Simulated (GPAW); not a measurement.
Records of electronic-structure calculations.

Quasiparticle gap of Li3As (P6_3/mmc) in GPAW. The structure is hexagonal, space group P6_3/mmc (No. 194). Conventional cell: a = 4.387 Å, b = 4.387 Å, c = 7.810 Å, α = 90.00°, β = 90.00°, γ = 120.00°. Li has 3 As at 2.53 Å and 6 Li at 2.80 Å nearest. Li has 4 Li at 2.39 to 2.80 Å and 4 As at 2.71 to 2.80 Å nearest. Nearest to As lie 11 Li at 2.53 to 2.80 Å. Farther neighbours are not listed. The calculation used DFT, LDA, plane waves, PAW (and 1 further level or step) in GPAW 26.7.0, with cutoff 600 eV, GPAW PAW setups 1.2.1 data release, 3×3×2 k-mesh, nbands 448 in one of its runs. The LDA gap is 0.81 eV, indirect. The G0W0 gap on the mesh is 1.40 eV, the GW settings are 3×3×2 mesh, 203 bands, screening to 78 eV, Godby-Needs plasmon pole and the known limits are not at the basis limit; no spin-orbit coupling; coarse k mesh. It took 3 runs, 2.7 min in all on 4 MPI ranks of Arm Neoverse V2, shared host (the runs of this entry). G0W0 moves the gap on the mesh from 0.81 eV to 1.40 eV (+0.58 eV), with Z of 0.77 and 0.79 at the edges. Only 2 of the mesh's irreducible points were corrected, so a valley elsewhere could overtake. The database entry behind the starting cell is an old determination (1937). The cell and positions come from the Crystallography Open Database and are kept as given unless a step says otherwise. Limits: no spin-orbit coupling. Bands and cutoff are finite, so the gap is not at the basis limit. The miss can reach some tenths of an eV and take either sign; the mesh is an error of its own. The 3×3×2 mesh is coarse for this cell, which bears on the long-range parts of exchange and screening.

[Runs of the session that timed out or met a known fault of the program may be left out.]

[Hosts, paths, dates, database ids (printed as entryN), source tags and the programs' standing remarks are cut or masked in the printed files.]
